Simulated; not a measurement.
# H_i (6-fold void) (−1) in a 64-atom cell of AlH3 (R-3c), part 2 of 2

How does the lattice of AlH3 (R-3c) respond to H_i (6-fold void) at charge −1, and which states lie at the filling edge? The model is a cell of 64 host atoms with 1 H put in.

Plane-wave PAW DFT, PBEsol; relaxation and single points of a defect supercell at fixed charge in a uniform background.

So far: The structure; Relaxation, PBEsol.

### 3. Levels and charges at this geometry

Level of this step: plane-wave PAW DFT, PBEsol; single point of a charged defect supercell on the structure relaxed with PBEsol.

This run also reports how far each state near the gap is spread.

Contents of qm1.point/input.yaml:

```yaml
crystal:
  checkpoint: "../qm1.relax.run"
  host: checkpoint
total_charge: -1
basis:
  ecutwfc: 420
  xc_grid: 2
hamiltonian:
  xc: pbesol
kpoints:
  mp_grid: { grid: [1, 1, 1], shift: [0.25, 0.25, 0.25] }
scf:
  occupations: { method: fixed }
  max_iter: 80
output:
  forces: true
  eigenvalues: true
  charged_corrections:
    epsilon: [4.97, 4.97, 5.17]
    static_epsilon: [11.61, 11.61, 14.44]
    defect_position: [0.090567, 0.090567, 0.090567]
  eigenstates: { localisation: true }
  populations: true
  band_densities: [{ bands: [v1, v1] }, { bands: [c1, c1] }]
  write_density: true
  write_potential: true
  volumetric_format: npy
  elf: true
checkpoint:
  read: "../qm1.relax.run"
  write: "../qm1.point.run"
  compress: false
  write_wavefunctions: false
  write_every: 100000
```

Run with:

```console
$ dft run input.yaml --threads 2 --pin off --max-ram 3768MiB --backend cpu --events-out ev --progress --plain --runs-dir out
```

Numbers of over 12 decimals in the logs are rounded to 6 here.

The log of the run:

```text
[...]
crystal.checkpoint: the structure is that of <dir>, a `relax` run, at its step 27: its result, under pbesol at a charge of -1 e; 65 atoms read, 0 with a starting moment; crystal.structure_sha256 for this input is
[...]
Crystal: 65 atoms, lattice volume = 513.518 Å³
Basis set: ecut = 420 eV, 10017 PW (Γ), exchange–correlation on 128×128×128 points (8 copies of the dense FFT grid, shifted against one another)
Bands: 114, of which v1, the nominal top of the filled ones, is band 49 counted from 1 (48 counted from 0)
Symmetry: 1 space group operations
[...]
k-points: 1
[...]
SCF iter   1: F=—  HF=-9152.797096 eV  |F-HF|=—  |Δ(HF+E_count)|=         —  Δρ=4.84e-7  dr2=1.62e-9  ethr=5.21e-12  ⟨swp⟩=3.0  Hψ=241  notcnv=0
[...]
SCF iter   2: F=-9152.797096 eV  HF=-9152.797096 eV  |F-HF|=2.60e-10  |Δ(HF+E_count)|=  2.98e-10  Δρ=2.73e-7  dr2=4.26e-10  ethr=1.65e-12  ⟨swp⟩=6.0  Hψ=315  notcnv=0
SCF 1 converged in 2 iterations: F = -9152.797096 eV  dr2 = 4.26e-10
[...]
SCF converged after 2 iterations
Free energy (F): -9152.797096 eV
[...]
Internal energy: -9152.797096 eV  (E = F + TS)
E sigma→0 (E₀):  -9152.797096 eV
Fermi energy:    2.632977 eV
[...]
--- Forces (eV/Å), atoms counted from 1 ---
  atom   1  Al    -0.00186468     0.00283337     0.00535495
  atom   2  Al    -0.00525685     0.00173645     0.00530506
  [... 6 atoms left out ...]
  atom   9  Al    -0.00131936     0.00066522    -0.00014933
  [... 5 atoms left out ...]
  atom  15  H      0.00090511     0.00376989     0.00061251
  atom  16  H      0.00012141    -0.00133127    -0.00190956
  atom  17  Al     0.00068335    -0.00293598     0.00059965
  [... 1 atom left out ...]
  atom  19  H     -0.00418999    -0.00638275    -0.00056283
  [... 2 atoms left out ...]
  atom  22  H      0.00156810     0.00117510    -0.00391294
  [... 13 atoms left out ...]
  atom  36  H     -0.00203276     0.00107551    -0.00011080
  atom  37  H      0.00028582     0.00013121     0.00101427
  [... 27 atoms left out ...]
  atom  65  H     -0.00096746     0.00593456    -0.00151234
  max |Σ_I F_I| component: 2.53e-6 eV/Å
[...]
F Makov-Payne    = n/a  (the rows are of the electrons' constant alone; dft place-levels tells what screens the charge)
[...]
--- Band table (eV) ---
[...]
--- Löwdin populations: 65 sites ---
  site symbol       q [e]
     0     Al      2.3430
     1     Al      2.3396
  [... 6 atoms left out ...]
     8     Al      2.3311
  [... 5 atoms left out ...]
    14      H      1.2320
    15      H      1.2259
    16     Al      2.3450
  [... 1 atom left out ...]
    18      H      1.2177
  [... 2 atoms left out ...]
    21      H      1.2111
  [... 13 atoms left out ...]
    35      H      1.2117
    36      H      1.2110
  [... 27 atoms left out ...]
    64      H      1.2317
  spilling = 0.009779 (of n_electrons = 98.000000)
--- Band densities, each state counted as filled ---
  window                                       electrons  max residual (eV)  cut levels
  bands: [v1, v1]                               2.000000             1.1e-9           0
  bands: [c1, c1]                               2.000000             3.7e-5           0
```

Elapsed: 4.3 s, on 2 threads of Intel Xeon Platinum 8259CL at 2.50GHz (Skylake/Cascade Lake), shared host; peak memory 0.69 GiB; 7.7 s of CPU time.

States next to the filling edge at the first k-point, on the run's own zero (eigenstates.tsv). The participation number counts the atoms that a state is spread over, of 65; bands count from 0.

| spin | band | energy (eV) | occupation | participation | largest share on | share |
| --- | --- | --- | --- | --- | --- | --- |
| both | 43 | 1.119 | 2.00 | 35.6 | H13 | 0.10 |
| both | 44 | 1.168 | 2.00 | 31.9 | H3 | 0.07 |
| both | 45 | 1.225 | 2.00 | 32.9 | H53 | 0.09 |
| both | 46 | 1.305 | 2.00 | 38.7 | H28 | 0.05 |
| both | 47 | 1.719 | 2.00 | 19.0 | H16 | 0.12 |
| both | 48 | 2.633 | 2.00 | 13.5 | H65 | 0.20 |
| both | 49 | 4.567 | 0.00 | 49.0 | Al17 | 0.03 |
| both | 50 | 5.151 | 0.00 | 61.3 | Al1 | 0.02 |
| both | 51 | 5.190 | 0.00 | 58.6 | Al25 | 0.03 |
| both | 52 | 5.404 | 0.00 | 59.6 | Al18 | 0.03 |
| both | 53 | 6.000 | 0.00 | 53.2 | Al17 | 0.04 |

Under PBEsol at one point at (¼, ¼, ¼), the highest filled state is spread over 13 of 65 atoms, and the lowest empty one, 1.93 eV above it, is spread over 49 of 65 atoms.

Löwdin populations of the atoms near the centre, and their excess over far atoms of the same element, which can also hold differences between inequivalent host sites (the log counts sites from 0):

| atom | distance from the centre (Å) | electrons | excess |
| --- | --- | --- | --- |
| H65 | 0.88 | 1.232 | 0.017 |
| H22 | 1.66 | 1.211 | -0.004 |
| H37 | 1.70 | 1.211 | -0.004 |
| H36 | 1.83 | 1.212 | -0.003 |
| Al2 | 1.93 | 2.340 | -0.005 |
| H15 | 2.26 | 1.232 | 0.017 |
| Al9 | 2.30 | 2.331 | -0.014 |
| H16 | 2.36 | 1.226 | 0.011 |

Smooth density of the highest filled band in the ac plane at fractional y = 0.091, through the centre, with atoms of H within 0.45 Å of it.

Ten steps, logarithmic in the rise over the least value, from '0' (0.00 Å⁻³) to '9' (0.36 Å⁻³), each cell a mean:
```
03689962356530111101343111
21368874256642022211233212
22135664124543012221112111
12102444202332001221001100
01110022100111000111000000
00000000000000000000000000
00000000000000000000011000
00000000011000000000012100
00000000011000000000001210
00000000001100000011000110
00000000000100000011100011
00000011000000000012221000
00000011110000000001332000
00000001110000110000122100
00000000000000110000011000
00000001000000000000000000
00000001100000000001100000
00000001110000000001121000
00000000121000000000122100
01100000011000000000023200
12321000000000000000001100
24543100110000000000000100
35676411333100000001110000
25799731455310010001221110
```
Columns run along a (9.3 Å), rows up along c (9.3 Å). Atoms in or near the plane, at fractional coordinates: H at (0.37, 0.20), H at (0.29, 0.45), H at (0.37, 0.70), H at (0.87, 0.20), H at (0.80, 0.45), H at (0.88, 0.70), H at (0.81, 0.95), H at (0.18, 0.99).

Smooth density of the lowest empty band in the ac plane at fractional y = 0.091, through the centre, with atoms of H within 0.45 Å of it.

Ten steps, logarithmic in the rise over the least value, from '_' (0.00 × 1e-2 Å⁻³) to '@' (1.40 × 1e-2 Å⁻³), each cell a mean:
```
%%%%%%##++::::::--**%%@@@@@@@@%%==..--====**%%@@@@%%
%%%%%%##==::==++====##%%@@@@@@@@**--==****++**%%@@@@
%%%%%%**==--**##**++--**%%@@@@@@##====**####++++##%%
##%%##**--==**##%%##++--**%%%%%%##====##%%%%##++--**
++****++::--**%%%%%%##==--++####**==--**%%%%%%##++::
::--====::..++##%%%%%%**--::==++++--..==##%%%%%%**==
--::::--::__::++##%%##**==::..------..::++##%%%%##++
--::....::....::++****++==::....::::::..::==****++==
..........::--==++****==--..____....::--==++++++==--
--..__....::==**##%%%%##**==..____..::==++####%%##**
##++..__..::--**%%@@@@@@%%##++..__..::--**%%@@@@@@%%
@@##++..::----++##@@@@@@@@@@##==__::----++%%@@@@@@@@
@@@@##--::==++++**%%@@@@@@@@%%##::--==++++##%%@@@@@@
@@@@%%++::++****++**%%@@@@@@@@%%==--++****++**%%@@@@
@@@@%%**--++######==++%%@@@@@@%%++--**####**==++%%@@
%%@@%%**--++##%%%%##====##%%%%##++--++##%%%%**====##
**####**--==##%%%%%%**==--++****++::==##%%%%%%**----
::==++==::::++##%%%%##**--::======..::++##%%%%##++::
..::----::__::++######**==::..::::..__::++##%%##++--
____..::......::==**++==--::........__..::++****==::
::..__......::==++****++--..________..::--++****++==
**==--......--++**##%%%%##++::______..--++**##%%%%##
%%##**==..__::==**%%@@@@@@%%**::____..::++##%%@@@@%%
%%%%##**==____--**%%@@@@@@@@%%**::..::--==##%%@@@@%%
```
Columns run along a (9.3 Å), rows up along c (9.3 Å). Atoms in or near the plane, at fractional coordinates: H at (0.37, 0.20), H at (0.29, 0.45), H at (0.37, 0.70), H at (0.87, 0.20), H at (0.80, 0.45), H at (0.88, 0.70), H at (0.81, 0.95), H at (0.18, 0.99).

Electrostatic potential energy in the ac plane at fractional y = 0.091, through the centre, with atoms of H within 0.45 Å of it. With pseudopotentials it is smooth inside the atoms' cores, unlike the true potential.

Ten even steps from '0' (-15 eV) to '9' (8 eV), each cell a mean:
```
01550289873000378998203400
00366578886300158898722640
21367767888742357888777875
76677766688886678887777888
88888876678998888988767889
99999987668999999998766789
99999998426999999999863689
99999999713899999999971389
99999999876799999999987679
99999999876678999999987678
78999988763247899999876435
37899974551003689998455201
04789982043000479998204300
02688886356200268888735630
23688887788643468888778864
66788877788877678887778887
88889887678998889988767899
99999987668899999998766889
99999998426899999999842689
99999999613899999999960289
99999999876799999999986578
89999999876678999999987667
57888999863246899999886422
14732799862002689998556300
```
Columns run along a (9.3 Å; values clipped at the 3rd and 97th percentile), rows up along c (9.3 Å). Atoms in or near the plane, at fractional coordinates: H at (0.37, 0.20), H at (0.29, 0.45), H at (0.37, 0.70), H at (0.87, 0.20), H at (0.80, 0.45), H at (0.88, 0.70), H at (0.81, 0.95), H at (0.18, 0.99).

From the caveats of place-levels on the PBEsol run of this state at one point at (¼, ¼, ¼), each cut to its opening words:

- charge −1: how wide its charge is, is not read beside other atoms or cores, and a band state would take no correction
- charge −1: its alignment with the host at atomic sites is doubtful: the mean over the far sites moves by +0.0536 eV from their farther parts to their nearer, more than [...]
- charge −1: its displacements don't fall off away from the defect: farther atoms stand 0.032 Å off the host's places

### 4. Summary of results

| Item | Value |
| --- | --- |
| charge | −1 |
| total moment | none, the run has no spin polarisation |
| energy gained in the first finished relaxation of this state as set up | 2.50 eV, from the start as set up |
| largest displacement from the places given at the start | 0.87 Å |
| neighbours of H65 | Al 1.74, Al 1.77, H 1.97, H 2.02, H 2.13, H 2.22, H 2.26 Å |
| highest filled state at the first k-point | spread over 13 of 65 atoms |
| lowest empty state at the first k-point | 1.93 eV above it, spread over 49 of 65 atoms |

What this shows: At charge −1 the cell relaxes by 2.50 eV from its start (a figure that depends in part on that start) in its first finished relaxation; after the last one (PBEsol) atoms stand up to 0.87 Å from the places given at the start; at the first k-point the highest filled state is spread over 13 of 65 atoms and the lowest empty one lies 1.93 eV above it. place-levels (PBEsol) holds charge −1 at 0 μB, and puts (0/−1) at 2.29 eV (no change of the lowest state) above the valence top, with a gap of 2.33 eV. The energy fell by 2.502 eV from the randomly displaced start; against the sites as typed, H65 ends farthest off, by 0.87 Å, once the mean shift is taken out. H65 ends 0.88 Å from where it was put, so the defect's name tells the start alone. What this leaves open: one k-point off the zone centre stands for the whole zone; the images are only 8.7 Å apart; PBEsol makes the gap too small and tends to spread out bound carriers.

[Logs are printed without paths, hosts, clocks, repeated set-up lines and the standing remarks that a program may print on its own settings, such as how far it seeks lower states.]

[Hosts, paths, dates, database ids (printed as entryN), source tags and the programs' standing remarks are cut or masked in the printed files.]

[A defect's name tells the site on which it was built; relaxed atoms can leave that site.]

[For some hosts the program warned that the k-mesh of the response run may be too coarse for force constants and the static dielectric constant; such warnings are not shown here.]
